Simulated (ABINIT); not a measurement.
**ZrSe2 (P-3m1): zone-centre phonons**

Aim: the zone-centre modes of ZrSe2 (P-3m1).

Main program and level: ABINIT 10.8.3; DFT LDA, scalar-relativistic, plane waves, JTH PAW pseudopotentials.

Most raw output is cut from this account.

The database entry behind the starting cell differs from later determinations by our own check (c about 0.8 % long), so it need not match the best structure at ambient conditions.

### Step 1. The structure

The structure is trigonal, space group P-3m1 (No. 164). Conventional cell: a = 3.798 Å, b = 3.798 Å, c = 6.192 Å, α = 90.00°, β = 90.00°, γ = 120.00°. Nearest to Zr lie 6 Se at 2.68 Å. Nearest to Se lie 3 Zr at 2.68 Å. Farther neighbours and most contacts between anions are not listed.

Coordinates:

```cif
data_structure
_symmetry_space_group_name_H-M 'P-3m1'
_symmetry_Int_Tables_number 164
_cell_length_a 3.7980
_cell_length_b 3.7980
_cell_length_c 6.1920
_cell_angle_alpha 90.000
_cell_angle_beta 90.000
_cell_angle_gamma 120.000
_cell_volume 77.35
loop_
_atom_site_label
_atom_site_type_symbol
_atom_site_symmetry_multiplicity
_atom_site_Wyckoff_symbol
_atom_site_fract_x
_atom_site_fract_y
_atom_site_fract_z
_atom_site_occupancy
Zr1 Zr 1 a 0.00000 0.00000 0.00000 1
Se1 Se 2 d 0.33333 0.66667 0.25000 1
```

### Step 2. A first look

A first run with smearing and empty bands tells whether the crystal has a gap, which decides between fixed occupations and smearing later on.

probe.abi reads:

```
# ground state
tolvrs 1.0d-08
prtden 1
prtwf 1

# basis, mesh and filling
ecut 18.0
pawecutdg 36.0
ngkpt 6 6 4
nshiftk 1
shiftk 0.0 0.0 0.0
istwfk *1
occopt 7
tsmear 0.005
nband 19
nstep 100
diemac 9.0
prtebands 0
prtgsr 0

# cell and atoms
acell 7.177179821 7.177179821 11.70118416
rprim 
    1.0 0.0 0.0
    -0.5 0.8660254038 0.0
    0.0 0.0 1.0
ntypat 2
znucl 40 34
natom 3
typat 1 2 2
xred 
    0.0 0.0 0.0
    1/3 2/3 0.25
    2/3 1/3 0.75
pp_dirpath "./pseudo"
pseudos "Zr.xml, Se.xml"
```

Started as:

```
$ OMP_NUM_THREADS=1 mpirun -n 4 abinit probe.abi > probe.log
```

Wall time 17 s (4 MPI ranks of Arm Neoverse N1, shared host).

Read from the output:

| Quantity | Value |
| --- | --- |
| volume per atom | 25.78 Å³ |
| pressure | -3.140 GPa |
| gap on the k-mesh | 0.2884 eV |

A gap of 0.29 eV on this mesh is too small to trust, so smearing is kept; the printed pressure holds the stress of the finite basis too.

### Step 3. Relaxation

The harmonic expansion needs vanishing forces, and a free crystal bears no stress, so cell and atoms are brought to rest. Stress is more sensitive to the basis than forces are: the last 3 Ha under the cutoff are smoothed with ecutsm, and the cutoff is raised above that of the later runs.

relax.abi reads:

```
# relaxation
ionmov 2
optcell 2
dilatmx 1.08
ntime 40
tolmxf 1.0d-05
tolvrs 1.0d-14
prtwf 0
prtden 0
chksymtnons 0

# basis, mesh and filling
ecut 24.0
ecutsm 3.0
pawecutdg 48.0
ngkpt 9 9 4
nshiftk 1
shiftk 0.0 0.0 0.0
istwfk *1
occopt 7
tsmear 0.001
nband 19
nstep 100
diemac 9.0
prtebands 0
prtgsr 0

# cell and atoms
acell 7.177179821 7.177179821 11.70118416
rprim 
    1.0 0.0 0.0
    -0.5 0.8660254038 0.0
    0.0 0.0 1.0
ntypat 2
znucl 40 34
natom 3
typat 1 2 2
xred 
    0.0 0.0 0.0
    1/3 2/3 0.25
    2/3 1/3 0.75
pp_dirpath "./pseudo"
pseudos "Zr.xml, Se.xml"
```

Started as:

```
$ OMP_NUM_THREADS=1 mpirun -n 4 abinit relax.abi > relax.log
```

It took 9.1 min on 4 MPI ranks; 36 min of CPU time.

Relaxation path:

| step | energy less that of the first step (eV) | largest force (eV/Å) | volume (Å³) |
| --- | --- | --- | --- |
| 1 | 0.0000 | 0.0827 | 77.35 |
| 2 | -0.0146 | 0.0228 | 76.59 |
| 3 | -0.0358 | 0.3418 | 74.20 |
| 4 | -0.0385 | 0.3225 | 74.05 |
| 5 | -0.0516 | 0.0548 | 72.84 |
| 6 | -0.0521 | 0.0559 | 72.77 |
| 7 | -0.0613 | 0.0015 | 69.00 |
| 8 | -0.0644 | 0.0077 | 70.67 |
| 9 | -0.0647 | 0.0005 | 70.34 |
| 10 | -0.0647 | 0.0001 | 70.33 |

| conventional cell, symmetrised | before | after | change |
| --- | --- | --- | --- |
| a (Å) | 3.798 | 3.695 | -2.7 % |
| b (Å) | 3.798 | 3.695 | -2.7 % |
| c (Å) | 6.192 | 5.948 | -3.9 % |
| volume (Å³/atom) | 25.78 | 23.44 | -9.1 % |

The atoms that moved most (Å, as changes of fractional coordinates times the final cell):

| atom | dx | dy | dz | length |
| --- | --- | --- | --- | --- |
| Se2 | 0.000 | 0.000 | 0.095 | 0.095 |
| Se3 | 0.000 | 0.000 | -0.095 | 0.095 |

The relaxed structure:

```cif
data_structure
_symmetry_space_group_name_H-M 'P 1'
_symmetry_Int_Tables_number 1
_cell_length_a 3.6951
_cell_length_b 3.6951
_cell_length_c 5.9476
_cell_angle_alpha 90.000
_cell_angle_beta 90.000
_cell_angle_gamma 120.000
_cell_volume 70.33
loop_
_atom_site_label
_atom_site_type_symbol
_atom_site_fract_x
_atom_site_fract_y
_atom_site_fract_z
_atom_site_occupancy
Zr1 Zr 0.00000 0.00000 0.00000 1
Se2 Se 0.33333 0.66667 0.26604 1
Se3 Se 0.66667 0.33333 0.73396 1
```

Numbers from this step:

* volume per atom: 23.44 Å³
* pressure: 0.001027 GPa
* gap on the k-mesh: 0 eV

The volume changes by -9.1 % in this run and stands -9.1 % from the first cell.

### Step 4. Self-consistent run for the response

First-order wavefunctions inherit every error of the ground state, hence the very tight tolvrs. Smearing stays on, as the first look found no gap above 0.3 eV.

gs.abi reads:

```
# ground state
tolvrs 1.0d-16
prtden 1
prtwf 1

# basis, mesh and filling
ecut 18.0
pawecutdg 36.0
ngkpt 9 9 4
nshiftk 1
shiftk 0.0 0.0 0.0
istwfk *1
occopt 7
tsmear 0.001
nband 19
nstep 100
diemac 9.0
prtebands 0
prtgsr 0

# cell and atoms
acell 6.98267746 6.98267746 11.23932791
rprim 
    1.0 0.0 0.0
    -0.5 0.8660254038 0.0
    0.0 0.0 1.0
ntypat 2
znucl 40 34
natom 3
typat 1 2 2
xred 
    0.0 0.0 0.0
    1/3 2/3 0.2660415872
    2/3 1/3 0.7339584128
pp_dirpath "./pseudo"
pseudos "Zr.xml, Se.xml"
```

Started as:

```
$ OMP_NUM_THREADS=1 mpirun -n 4 abinit gs.abi > gs.log
```

It took 38 s on 4 MPI ranks; 2.5 min of CPU time.

Read from the output:

* pressure: -0.01497 GPa

The cell stands at -0.015 GPa, close enough for phonons.

### Step 5. Linear response at Γ

At q = 0 one unit cell holds all displacements. The response is solved for single atoms along the cell's directions, and symmetry skips those that follow from others. The crystal is treated as a metal, which screens a static field, so no field response is asked.

dfpt_gamma.abi reads:

```

# common to the responses
getwfk_filepath "gso_WFK"
kptopt 2
nqpt 1
qpt 0.0 0.0 0.0
asr 0
chneut 0

# displacements
rfphon 1
rfatpol 1 3
rfdir 1 1 1
tolvrs 1.0d-10
prtwf 0

# basis, mesh and filling
ecut 18.0
pawecutdg 36.0
ngkpt 9 9 4
nshiftk 1
shiftk 0.0 0.0 0.0
istwfk *1
occopt 7
tsmear 0.001
nband 19
nstep 100
diemac 9.0
prtebands 0
prtgsr 0

# cell and atoms
acell 6.98267746 6.98267746 11.23932791
rprim 
    1.0 0.0 0.0
    -0.5 0.8660254038 0.0
    0.0 0.0 1.0
ntypat 2
znucl 40 34
natom 3
typat 1 2 2
xred 
    0.0 0.0 0.0
    1/3 2/3 0.2660415872
    2/3 1/3 0.7339584128
pp_dirpath "./pseudo"
pseudos "Zr.xml, Se.xml"
```

Started as:

```
$ OMP_NUM_THREADS=1 mpirun -n 4 abinit dfpt_gamma.abi > dfpt_gamma.log
```

Run time: 4.6 min. Hardware: 4 MPI ranks; 19 min of CPU time.

Read from the output:

```yaml
largest_acoustic_frequency_at_the_zone_centre_before_the_sum_rule: 1.42 cm⁻¹
highest_optical_zone_centre_mode_no_lo_to_term: 252.2 cm⁻¹
lowest_optical_zone_centre_mode: 112.3 cm⁻¹
```

The acoustic modes at Γ come out as far as 1.4 cm⁻¹ from zero, where they should vanish, a small numerical error.

### Step 6. Zone-centre analysis

anaddb reads the merged derivatives and imposes the acoustic sum rule.

anaddb.abi reads:

```
ddb_filepath "gamma_DDB"
output_file "anaddb.abo"
outdata_prefix "anaddb"
asr 1
chneut 1
enunit 2
eivec 1
nph1l 1
qph1l 0.0 0.0 0.0 1.0
```

mrgddb.in reads:

```
gamma_DDB
merged
1
dfpt_gammao_DDB
```

Started as:

```
$ mrgddb < mrgddb.in > mrgddb.log
$ OMP_NUM_THREADS=1 anaddb anaddb.abi > anaddb.log
```

Run time: 0.55 s. Hardware: 1 thread.

No LO-TO term; unit eigenvectors of the mass-weighted matrix, from anaddb's displacements. The modes at Γ (shares of kinetic energy by element, %):

| mode | frequency (cm⁻¹) | Zr % | Se % |
| --- | --- | --- | --- |
| 1 | 0.0 | 37 | 63 |
| 2 | 0.0 | 37 | 63 |
| 3 | 0.0 | 37 | 63 |
| 4 | 112.3 | 63 | 37 |
| 5 | 112.3 | 63 | 37 |
| 6 | 143.9 | 0 | 100 |
| 7 | 143.9 | 0 | 100 |
| 8 | 192.6 | 0 | 100 |
| 9 | 252.2 | 63 | 37 |

Displacements in mode 5 (112.3 cm⁻¹), the largest set to 1:
```
Zr1  1.00  0.00  0.00
Se2 -0.58  0.00  0.00
Se3 -0.58  0.00  0.00
```

Displacements in mode 9 (252.2 cm⁻¹), the largest set to 1:
```
Zr1  0.00  0.00  1.00
Se2  0.00  0.00 -0.58
Se3  0.00  0.00 -0.58
```

The rule moves no optical mode by more than 0.1 cm⁻¹.

### Step 7. Sum rules set otherwise (asr 0)

Without the rule the raw error of the acoustic modes shows.

anaddb.abi: that of step 6 with these lines changed.

```diff
@@ -3,4 +3,4 @@
 outdata_prefix "anaddb"
-asr 1
-chneut 1
+asr 0
+chneut 0
 enunit 2
```

mrgddb.in is that of step 6.

Run time: 0.53 s. Hardware: 1 thread.

Zone-centre frequencies as printed; negative means imaginary. Modes:

| mode | frequency (cm⁻¹) |
| --- | --- |
| 1 | 0.19 |
| 2 | 1.42 |
| 3 | 1.42 |
| 4 | 112.3 |
| 5 | 112.3 |
| 6 | 143.9 |
| 7 | 143.9 |
| 8 | 192.6 |
| 9 | 252.2 |

### Step 8. Summary of results

```yaml
space_group_after_relaxation: P-3m1
volume_per_atom: 23.4 Å³
highest_optical_zone_centre_mode_no_lo_to_term: 252.2 cm⁻¹
lowest_optical_zone_centre_mode: 112.3 cm⁻¹
imaginary_optical_modes_at_the_zone_centre_no_q_mesh_in_this_session: none
```

At the LDA level the optical modes of ZrSe2 (P-3m1) at the zone centre run from 112 to 252 cm⁻¹. These are harmonic frequencies at zero temperature: anharmonic shifts and linewidths and thermal expansion are left out. The relaxed cell is 9 % smaller in volume than the measured one, and all results belong to that cell. The gap is closed at this level, which can be the usual underestimate of semilocal functionals and leaves polar modes without their LO-TO splitting; the narrow smearing kept for a small-gap crystal asks for a denser k mesh than was used.

[Host names and launcher messages were left out of these logs when they were recorded.]

[Logs are printed without paths, hosts, clocks, repeated set-up lines and the standing remarks that a program may print on its own settings, such as how far it seeks lower states.]

[Hosts, paths, dates, database ids (printed as entryN), source tags and the programs' standing remarks are cut or masked in the printed files.]
